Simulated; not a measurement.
# Where H_i (bond centre, by F) puts its levels in the gap of KF (Fm-3m)

Aim: at which Fermi levels does H_i (bond centre, by F) in KF (Fm-3m) change its charge? The model is a cell of 54 host atoms with 1 H put in.

Calculated with an electronic-structure code; place-levels on PBEsol runs: charge-transition levels and formation energies with image-charge correction and potential alignment at the atomic sites; PAW set soft_1.

### Step 1. The structure

The cell holds 55 atoms: 27 K, 27 F and 1 H. Cell: a = 11.262 Å, b = 11.262 Å, c = 11.262 Å, α = 60.0°, β = 60.0°, γ = 60.0°. It derives from KF (space group Fm-3m). Nearest the centre at fractional (0.417, 0.583, 0.583): H55 at 0.00 Å, F28 at 1.33 Å, K35 at 1.33 Å, K29 at 2.97 Å, K33 at 2.97 Å, K47 at 2.97 Å, K51 at 2.97 Å, F16 at 2.97 Å.

Screening for the image-charge correction: ε∞ = 2.02, ε0 = 6.21, from a response run on this crystal (DFPT, PBEsol) at that run's own cell.

The cell's shortest repeat is 11.3 Å.

### Step 2. What was run first

A transition level is the Fermi level at which two charge states cost the same, so each charge needs its own total energy, at its own relaxed structure.

Each atom starts 0.05 Å or so off its site in a random direction: a symmetric start keeps its symmetry, and would miss off-centre moves and Jahn–Teller distortions. Forces are taken at one point at (¼, ¼, ¼). The cell holds 1 electron more than the neutral one, with a uniform background that keeps it neutral on the whole.

The sampling was tested on the host first: at the k-points planned (1x1x1 shifted 0.25 0.25 0.25) its energy lies 0.000 eV an atom from the dense-mesh value, under the bound of 0.02 eV set for this test; that bounds the host's error, not the defect's.

One state's input; the others differ in charge, spin, start and seed, and in occupations where the table says so.

Input file qm1.relax/input.yaml:

```yaml
crystal:
  lattice:
    - [0.0, 7.9632402, 7.9632402]
    - [7.9632402, 0.0, 7.9632402]
    - [7.9632402, 7.9632402, 0.0]
  atoms:
    - { symbol: K, position: [0.0, 0.0, 0.0] }
    - { symbol: F, position: [0.16666667, 0.16666667, 0.16666667] }
[... 7 atom lines left out ...]
    - { symbol: F, position: [0.16666667, 0.5, 0.5] }
[... 1 atom line left out ...]
    - { symbol: F, position: [0.16666667, 0.5, 0.83333333] }
[... 3 atom lines left out ...]
    - { symbol: F, position: [0.16666667, 0.83333333, 0.5] }
    - { symbol: K, position: [0.0, 0.66666667, 0.66666667] }
[... 3 atom lines left out ...]
    - { symbol: K, position: [0.33333333, 0.0, 0.33333333] }
[... 2 atom lines left out ...]
    - { symbol: F, position: [0.5, 0.16666667, 0.83333333] }
    - { symbol: K, position: [0.33333333, 0.33333333, 0.0] }
[... 2 atom lines left out ...]
    - { symbol: F, position: [0.5, 0.5, 0.5] }
    - { symbol: K, position: [0.33333333, 0.33333333, 0.66666667] }
    - { symbol: F, position: [0.5, 0.5, 0.83333333] }
[... 1 atom line left out ...]
    - { symbol: F, position: [0.5, 0.83333333, 0.16666667] }
    - { symbol: K, position: [0.33333333, 0.66666667, 0.33333333] }
    - { symbol: F, position: [0.5, 0.83333333, 0.5] }
    - { symbol: K, position: [0.33333333, 0.66666667, 0.66666667] }
[... 9 atom lines left out ...]
    - { symbol: K, position: [0.66666667, 0.33333333, 0.33333333] }
    - { symbol: F, position: [0.83333333, 0.5, 0.5] }
    - { symbol: K, position: [0.66666667, 0.33333333, 0.66666667] }
[... 3 atom lines left out ...]
    - { symbol: K, position: [0.66666667, 0.66666667, 0.33333333] }
[... 1 atom line left out ...]
    - { symbol: K, position: [0.66666667, 0.66666667, 0.66666667] }
[... 1 atom line left out ...]
    - { symbol: H, position: [0.416667, 0.583333, 0.583333] }
  host:
    repeats: [3, 3, 3]
    atoms:
      - { symbol: K, position: [0.0, 0.0, 0.0] }
      - { symbol: F, position: [0.5, 0.5, 0.5] }
total_charge: -1
basis:
  ecutwfc: 420
  xc_grid: 2
hamiltonian:
  xc: pbesol
  pseudopotentials: { kind: paw, paw: { folder: soft_1 }, xc_functional: pbe }
kpoints:
  mp_grid: { grid: [1, 1, 1], shift: [0.25, 0.25, 0.25] }
scf:
  occupations: { method: fixed }
  max_iter: 60
output:
  forces: true
  charged_corrections:
    epsilon: 2.02
    static_epsilon: 6.21
    defect_position: [0.416667, 0.583333, 0.583333]
relax:
  f_tol: 0.02
  max_steps: 80
  random_displacement: { amplitude: 0.05, seed: 2664 }
checkpoint:
  write: "../qm1.relax.run"
  compress: false
  write_wavefunctions: true
  write_every: 100000
```

Run with:

```sh
$ dft run input.yaml --threads 4 --pin off --max-ram 7536MiB --backend cpu --events-out ev --progress --plain --runs-dir out
```

The relaxed structure is kept and the sampling changed to a 2×2×2 shifted mesh.

The run of this state that the levels use, under PBEsol:

Input file qm1.point/input.yaml:

```yaml
crystal:
  checkpoint: "../qm1.relax.run"
  host: checkpoint
total_charge: -1
basis:
  ecutwfc: 420
  xc_grid: 2
hamiltonian:
  xc: pbesol
  pseudopotentials: { kind: paw, paw: { folder: soft_1 }, xc_functional: pbe }
kpoints:
  mp_grid: { grid: [2, 2, 2], shift: [0.5, 0.5, 0.5] }
scf:
  occupations: { method: fermi_dirac, width: 0.01 }
  max_iter: 60
output:
  forces: true
  eigenvalues: true
  charged_corrections:
    epsilon: 2.02
    static_epsilon: 6.21
    defect_position: [0.416667, 0.583333, 0.583333]
  eigenstates: { localisation: true }
  populations: true
  band_densities: [{ bands: [v1, v1] }, { bands: [c1, c1] }]
  write_density: true
  write_potential: true
  volumetric_format: npy
checkpoint:
  read: "../qm1.relax.run"
  write: "../qm1.point.run"
  compress: false
  write_wavefunctions: false
  write_every: 100000
```

Relaxations under PBEsol at one point at (¼, ¼, ¼); times on 4 threads of Intel Xeon Platinum 8259CL at 2.50GHz (Skylake/Cascade Lake), shared host:

```tsv
charge	moment (μB)	occupations	outcome	steps	largest displacement against the far atoms (Å)	time
−1	0	fixed	converged	16	1.87	3.6 min
0	1	fixed	converged	17	1.89	7.3 min
+1	0	fixed	converged	15	1.31	3.2 min
```

Single points under PBEsol at a 2×2×2 shifted mesh; times on 4 threads of Intel Xeon Platinum 8259CL at 2.50GHz (Skylake/Cascade Lake), shared host:

```tsv
charge	moment (μB)	occupations	outcome	time
−1	0	fermi-dirac	converged	71 s
0	1	fermi-dirac	converged	2.9 min
+1	0	fermi-dirac	converged	74 s
```

Distances (Å) from H55 to the nearest atoms after relaxation with PBEsol:

```tsv
charge	moment (μB)	1.	2.	3.	4.	5.	6.
−1	0	K 2.30	K 2.30	K 2.30	K 2.30	F 2.68	F 2.68
0	1	F 2.33	F 2.33	F 2.33	F 2.35	K 2.38	K 2.39
+1	0	F 1.15	F 1.15	K 2.36	K 2.36	K 3.24	K 3.24
```

### Step 3. place-levels, PBEsol

A charged cell interacts with its images and the background, and its potential has another zero than the host's. place-levels removes the first by a point-charge model, screened by the static dielectric constant since the ions have relaxed around the charge, and the second by comparing potentials at atoms far from the defect.

The host is a run of the defect-free crystal in the same cutoffs, grids and k-points, so that basis and sampling errors cancel in part in the differences. Its band edges come from a run of the primitive cell that searches the zone for them. Chemical potentials are energies per atom of H (H2 molecule), run with the same functional and cutoff.

Input file levels.point.yaml:

```yaml
host:
  run: host.point.run
  levels_from: { run: edges.point.run }
states: [qm1.point.run, q0_M1.point.run, qp1.point.run]
geometry_from:
  qm1.point.run: qm1.relax.run
  q0_M1.point.run: q0_M1.relax.run
  qp1.point.run: qp1.relax.run
chemical_potentials:
  H:
    energy: -15.609228
    dataset: "<sha256 of the dataset>"
epsilon: 2.02
static_epsilon: 6.21
vertical:
  - { from: qm1.point.run, to: qm1.point_neutral.run }
  - { from: qp1.point.run, to: qp1.point_neutral.run }
```

Run with:

```sh
$ dft place-levels levels.point.yaml -- --threads 4 --pin off --max-ram 7536MiB
```

Numbers of over 12 decimals in the logs are rounded to 6 here.

The log of the run:

```text
[... repeated set-up lines and file paths are left out, and long positions are rounded to six places ...]
(+1/0) 5.180 eV above the valence edge, 0.965 eV under the conduction edge; not on the lower envelope
(0/-1) 4.193 eV above the valence edge, 1.952 eV under the conduction edge; not on the lower envelope
(+1/-1) 4.687 eV above the valence edge, 1.459 eV under the conduction edge: charges between them are lowest nowhere
formation energy of charge +1: -2.518 eV with the Fermi level at the valence edge
formation energy of charge 0: +2.662 eV with the Fermi level at the valence edge
formation energy of charge -1: +6.855 eV with the Fermi level at the valence edge
vertical -1 to 0: no energy, since no alignment is typed
  the change from vertical[0].from (qm1.point.run) to vertical[0].to (qm1.point_neutral.run): by its potential at epsilon 2.02 it stands at 0.416 0.420 0.749, with an rms radius of about 1.4 Å (0.8 0.8 0.8 Å across the planes of the cell's vectors); [...]
vertical +1 to 0: no energy, since no alignment is typed
  the change from vertical[1].from (qp1.point.run) to vertical[1].to (qp1.point_neutral.run): by its potential at epsilon 2.02 it stands at 0.260 0.503 0.739, with an rms radius of about 5.9 Å (3.9 2.4 3.9 Å across the planes of the cell's vectors); [...]
  edges by pbesol of host.levels_from (edges.point.run), its mesh sampled to repeats of 33.79 Å (the valence edge +0.026 eV and the conduction edge -0.203 eV from those of the host's own run), gap 6.145 eV; the host is sampled to repeats of 22.52 Å
  the defect's cells are sampled to repeats of 22.52 Å, like sampling
  charge +1: -62635.5914 eV with its correction of +0.353 eV, at epsilon 6.21, aligned at sites: +0.0187 eV, mean over 10 atomic sites at or beyond 5.63 Å from the defect at [0.4167, 0.5833, 0.5833], with +0.000000 for the charge's moments and without [...]
  charge 0: +0.000 eV for its dipole among its images, +0.000 omitted
  charge -1: -62623.2522 eV with its correction of +0.299 eV, at epsilon 6.21, aligned at sites: +0.0346 eV, mean over 10 atomic sites at or beyond 5.63 Å from the defect at [0.4167, 0.5833, 0.5833], with +0.000000 for the charge's moments and without [...]
  of states[2] (qp1.point.run): it parts from the run at its places by a charge that spreads by about 3.9 Å along one vector (1.6 Å or more is wide), by its potential at epsilon 2.02, taken for that of held ions (one typed too small widens it), where the cell [...]
  of states[1] (q0_M1.point.run): its alignment with the host at atomic sites is doubtful: the cell is too small to show whether the defect's potential has decayed: take a larger one; stability_check_not_made
  of states[0] (qm1.point.run): its alignment with the host at atomic sites is doubtful: the cell is too small to show whether the defect's potential has decayed: take a larger one
  of vertical[1].from (qp1.point.run): it parts from the run at its places by a charge that spreads by about 3.9 Å along one vector (1.6 Å or more is wide), by its potential at epsilon 2.02, taken for that of held ions (one typed too small widens it), where [...]
  of vertical[1].to (qp1.point_neutral.run): its moments are held at its close (magnetization.spin_locking), by a field of 0.170 eV a Bohr magneton, and its energy and levels are of the state that this holds: a run that lets them go can end lower
```

Run time: 0.67 s. Hardware: 4 threads of Intel Xeon Platinum 8259CL at 2.50GHz (Skylake/Cascade Lake), shared host.

Under PBEsol the gap is 6.15 eV, (+1/0) 5.18, (0/−1) 4.19 eV; the steps are inverted, so the lowest state changes at (+1/−1) 4.69 eV.

Levels between the charges placed, in eV above the valence top:

```tsv
	gap (eV)	(+1/0)	(0/−1)
PBEsol	6.15	5.18	4.19
```

Corrections by state:

```tsv
charge	moment (μB)	image terms and alignment (eV)	band filling (eV)	ε used	over the lowest of its charge, as the program ranks them, band filling apart (eV)
+1	0.0	0.353	-	6.21	0.000
0	1.0	0.000	-	-	0.000
−1	0.0	0.299	-	6.21	0.000
```

The charged structures listed were also run neutral, and place-levels reads from each pair, by the potential or the spins, how wide the charge is by which they differ; that can be the carrier of either run.

```tsv
charge	rms radius (Å)	spread where it is widest against the cell (Å)	wide from (Å)	reading
+1	5.9	3.86	1.59	wide
−1	1.4	0.82	1.59	narrow
```

The neutral runs of these pairs need not share the spin of the lowest neutral state, and very wide values only mean spread over the cell.

From the program's caveats on the states, each cut to its opening words:

- charge +1: it parts from the run at its places by a charge that spreads by about 3.9 Å along one vector (1.6 Å or more is wide), by its potential at epsilon 2.02, taken [...]
- charge +1, 0 (1 μB), −1: its alignment with the host at atomic sites is doubtful: the cell is too small to show whether the defect's potential has decayed: take a larger one
- charge +1: the far atoms show a dipole or second moment of the defect's charge, for which the correction takes or leaves out 0.278 eV: further moments aren't read, and [...]
- charge 0 (1 μB): flagged: stability check not made

The host's formation energy from the elements is -2.715 eV per atom; it sets how far the chemical potentials can move.

Limit set by the element alone; other compounds of these elements are not counted. Chemical potentials from the elements' reference states: F 0.00 eV, K -5.43 eV, H 0.00 eV. Formation energies (F-rich), with the Fermi level at the valence top and at the conduction bottom (gap 6.15 eV):

```tsv
charge	at valence top (eV)	at conduction bottom (eV)	correction included (eV)
+1	-2.52	3.63	0.35
0	2.66	2.66	0.00
−1	6.85	0.71	0.30
```

(Fermi level (eV), lowest formation energy (eV)): (0.00, -2.52), (0.56, -1.96), (1.12, -1.40), (1.67, -0.84), (2.23, -0.29), (2.79, 0.27), (3.35, 0.84), (3.91, 1.39), (4.47, 1.95), (5.03, 1.83), (5.59, 1.27), (6.15, 0.71)

Limit set by the element alone; other compounds of these elements are not counted. Chemical potentials from the elements' reference states: K 0.00 eV, F -5.43 eV, H 0.00 eV. Formation energy by charge state (K-rich; gap 6.15 eV):

```tsv
charge	at valence top (eV)	at conduction bottom (eV)	correction included (eV)
+1	-2.52	3.63	0.35
0	2.66	2.66	0.00
−1	6.85	0.71	0.30
```

```csv
Fermi level (eV),lowest formation energy (eV)
0.00,-2.52
0.56,-1.96
1.12,-1.40
1.67,-0.84
2.23,-0.29
2.79,0.27
3.35,0.84
3.91,1.39
4.47,1.95
5.03,1.83
5.59,1.27
6.15,0.71
```

### Step 4. The same at the relaxations' own k-points

The relaxations' own energies give the levels at their sampling, for comparison.

Input file levels.relax_mesh.yaml:

```yaml
host:
  run: host.relax.run
  levels_from: { run: edges.relax.run }
states: [qm1.relax.run, q0_M1.relax.run, qp1.relax.run]
chemical_potentials:
  H:
    energy: -15.609228
    dataset: "<sha256 of the dataset>"
```

Run with:

```sh
$ dft place-levels levels.relax_mesh.yaml -- --threads 4 --pin off --max-ram 7536MiB
```

The log of the run:

```text
[...]
formation energy of charge +1: -2.519 eV with the Fermi level at the valence edge
formation energy of charge 0: +2.661 eV with the Fermi level at the valence edge
formation energy of charge -1: +6.837 eV with the Fermi level at the valence edge
  edges by pbesol of host.levels_from (edges.relax.run), its mesh sampled to repeats of 33.79 Å (the valence edge +0.025 eV and the conduction edge -0.203 eV from those of the host's own run), gap 6.145 eV; the host is sampled to repeats of 11.26 Å
[... the lines on each state left out ...]
```

The job ended after 0.24 s (4 threads).

Levels between neighbouring charges, in eV above the valence top:

```tsv
	gap (eV)	(+1/0)	(0/−1)
one point at (¼, ¼, ¼)	6.15	5.18	4.18
a 2×2×2 shifted mesh	6.15	5.18	4.19
```

Going from one point at (¼, ¼, ¼) to a 2×2×2 shifted mesh moves the levels that carry no band-filling term by up to 0.02 eV and formation energies against the elements by up to 0.02 eV.

### Step 5. place-levels, r2SCAN

r2SCAN on the same structure is run to see how far the result rests on the functional, though not on the errors that semilocal functionals share; the sampling changes too, to one point at (¼, ¼, ¼), so differences hold both changes.

Input file qm1.r2scan/input.yaml:

```yaml
crystal:
  checkpoint: "../qm1.relax.run"
  host: checkpoint
total_charge: -1
basis:
  ecutwfc: 500
  xc_grid: 2
hamiltonian:
  xc: r2scan
  pseudopotentials: { kind: paw, paw: { folder: soft_1 } }
kpoints:
  mp_grid: { grid: [1, 1, 1], shift: [0.25, 0.25, 0.25] }
scf:
  occupations: { method: fermi_dirac, width: 0.01 }
  max_iter: 60
output:
  forces: true
  eigenvalues: true
  charged_corrections:
    epsilon: 2.02
    static_epsilon: 6.21
    defect_position: [0.416667, 0.583333, 0.583333]
  eigenstates: { localisation: true }
  populations: true
  band_densities: [{ bands: [v1, v1] }, { bands: [c1, c1] }]
  write_density: true
  write_potential: true
  volumetric_format: npy
checkpoint:
  write: "../qm1.r2scan.run"
  compress: false
  write_wavefunctions: false
  write_every: 100000
```

The job ended after 52 s (4 threads; peak memory 2.5 GiB; 3.2 min of CPU time).

Input file levels.r2scan.yaml:

```yaml
host:
  run: host.r2scan.run
states: [qm1.r2scan.run, q0_M1.r2scan.run, qp1.r2scan.run]
geometry_from:
  qm1.r2scan.run: qm1.relax.run
  q0_M1.r2scan.run: q0_M1.relax.run
  qp1.r2scan.run: qp1.relax.run
chemical_potentials:
  H:
    energy: -15.945394
    dataset: "<sha256 of the dataset>"
```

Run with:

```sh
$ dft place-levels levels.r2scan.yaml -- --threads 4 --pin off --max-ram 7536MiB
```

The log of the run:

```text
[...]
formation energy of charge +1: -2.544 eV with the Fermi level at the valence edge
formation energy of charge 0: +2.711 eV with the Fermi level at the valence edge
formation energy of charge -1: +7.473 eV with the Fermi level at the valence edge
  edges by r2scan, gap 6.940 eV; the host is sampled to repeats of 11.26 Å
[... the lines on each state left out ...]
```

Run time: 0.34 s. Hardware: 4 threads.

Under r2SCAN the gap is 6.94 eV, (+1/0) 5.25, (0/−1) 4.76 eV; the steps are inverted, so the lowest state changes at (+1/−1) 5.01 eV.

### Step 6. The ladder

Levels between neighbouring charges, in eV above each run's own valence top:

```tsv
	gap (eV)	(+1/0)	(0/−1)	CPU time a state at this stage (restarts are quicker than cold starts)
PBEsol, 2×2×2 shifted mesh	6.15	5.18	4.19	6.5 min
r2SCAN on PBEsol structures, (¼, ¼, ¼)	6.94	5.25	4.76	5.2 min
```

### Step 7. Outcome

```
gap of the host                                                          : 6.15 eV (PBEsol)
level (plus 1/0)                                                         : 5.18 eV above the valence top, not a change between lowest states
level (0/minus 1)                                                        : 4.19 eV above the valence top, not a change between lowest states
level (plus 1/minus 1)                                                   : 4.69 eV above the valence top
lowest of the charges placed, just above the valence top (0.02 eV)       : +1
lowest of the charges placed, just below the conduction bottom (0.02 eV) : −1
lowest formation energy at mid-gap of the charges run, F-rich            : 0.55 eV
lowest formation energy at mid-gap of the charges run, K-rich            : 0.55 eV
```

**Reading.** Of the charges placed (−1, 0 and +1), the lowest changes at 4.69 eV (+1/−1) above the valence top, in a gap of 6.15 eV. (+1/−1) passes over charge 0, which lies 0.49 eV above the two there; a lower structure or spin state of it, if missed, would change that. Charges above +1 and below −1 were not placed, so these runs say nothing of levels that involve them. States placed: +1 at 0 μB; 0 at 1 μB; −1 at 0 μB. Other spin states or structures, where not listed, weren't placed. At charge −1, 0 and +1 the atom put in ends up to 1.9 Å from its starting place, so the name tells the start alone and the levels can join different sites. H is taken at its element; compounds, which aren't counted here, bound the chemical potentials and would shift these formation energies. Going from one point at (¼, ¼, ¼) to a 2×2×2 shifted mesh moves the levels that carry no band-filling term by up to 0.02 eV and formation energies against the elements by up to 0.02 eV. The program doubts the alignment of potentials for at least one state, a sign that the cell is small. Limits: PBEsol makes the gap too small and tends to spread out bound carriers; where a gas molecule sets a chemical potential or the host's formation energy, its binding is uncorrected.

[Logs are printed without paths, hosts, clocks, repeated set-up lines and the standing remarks that a program may print on its own settings, such as how far it seeks lower states.]

[Hosts, paths, dates, database ids (printed as entryN), source tags and the programs' standing remarks are cut or masked in the printed files.]

[Where a table of states has a column of steps, it counts the stored structures, which are thinned; the runs took as many ionic steps or more.]

[A defect's name tells the site on which it was built; relaxed atoms can leave that site.]

[For some hosts the program warned that the k-mesh of the response run may be too coarse for force constants and the static dielectric constant; such warnings are not shown here.]
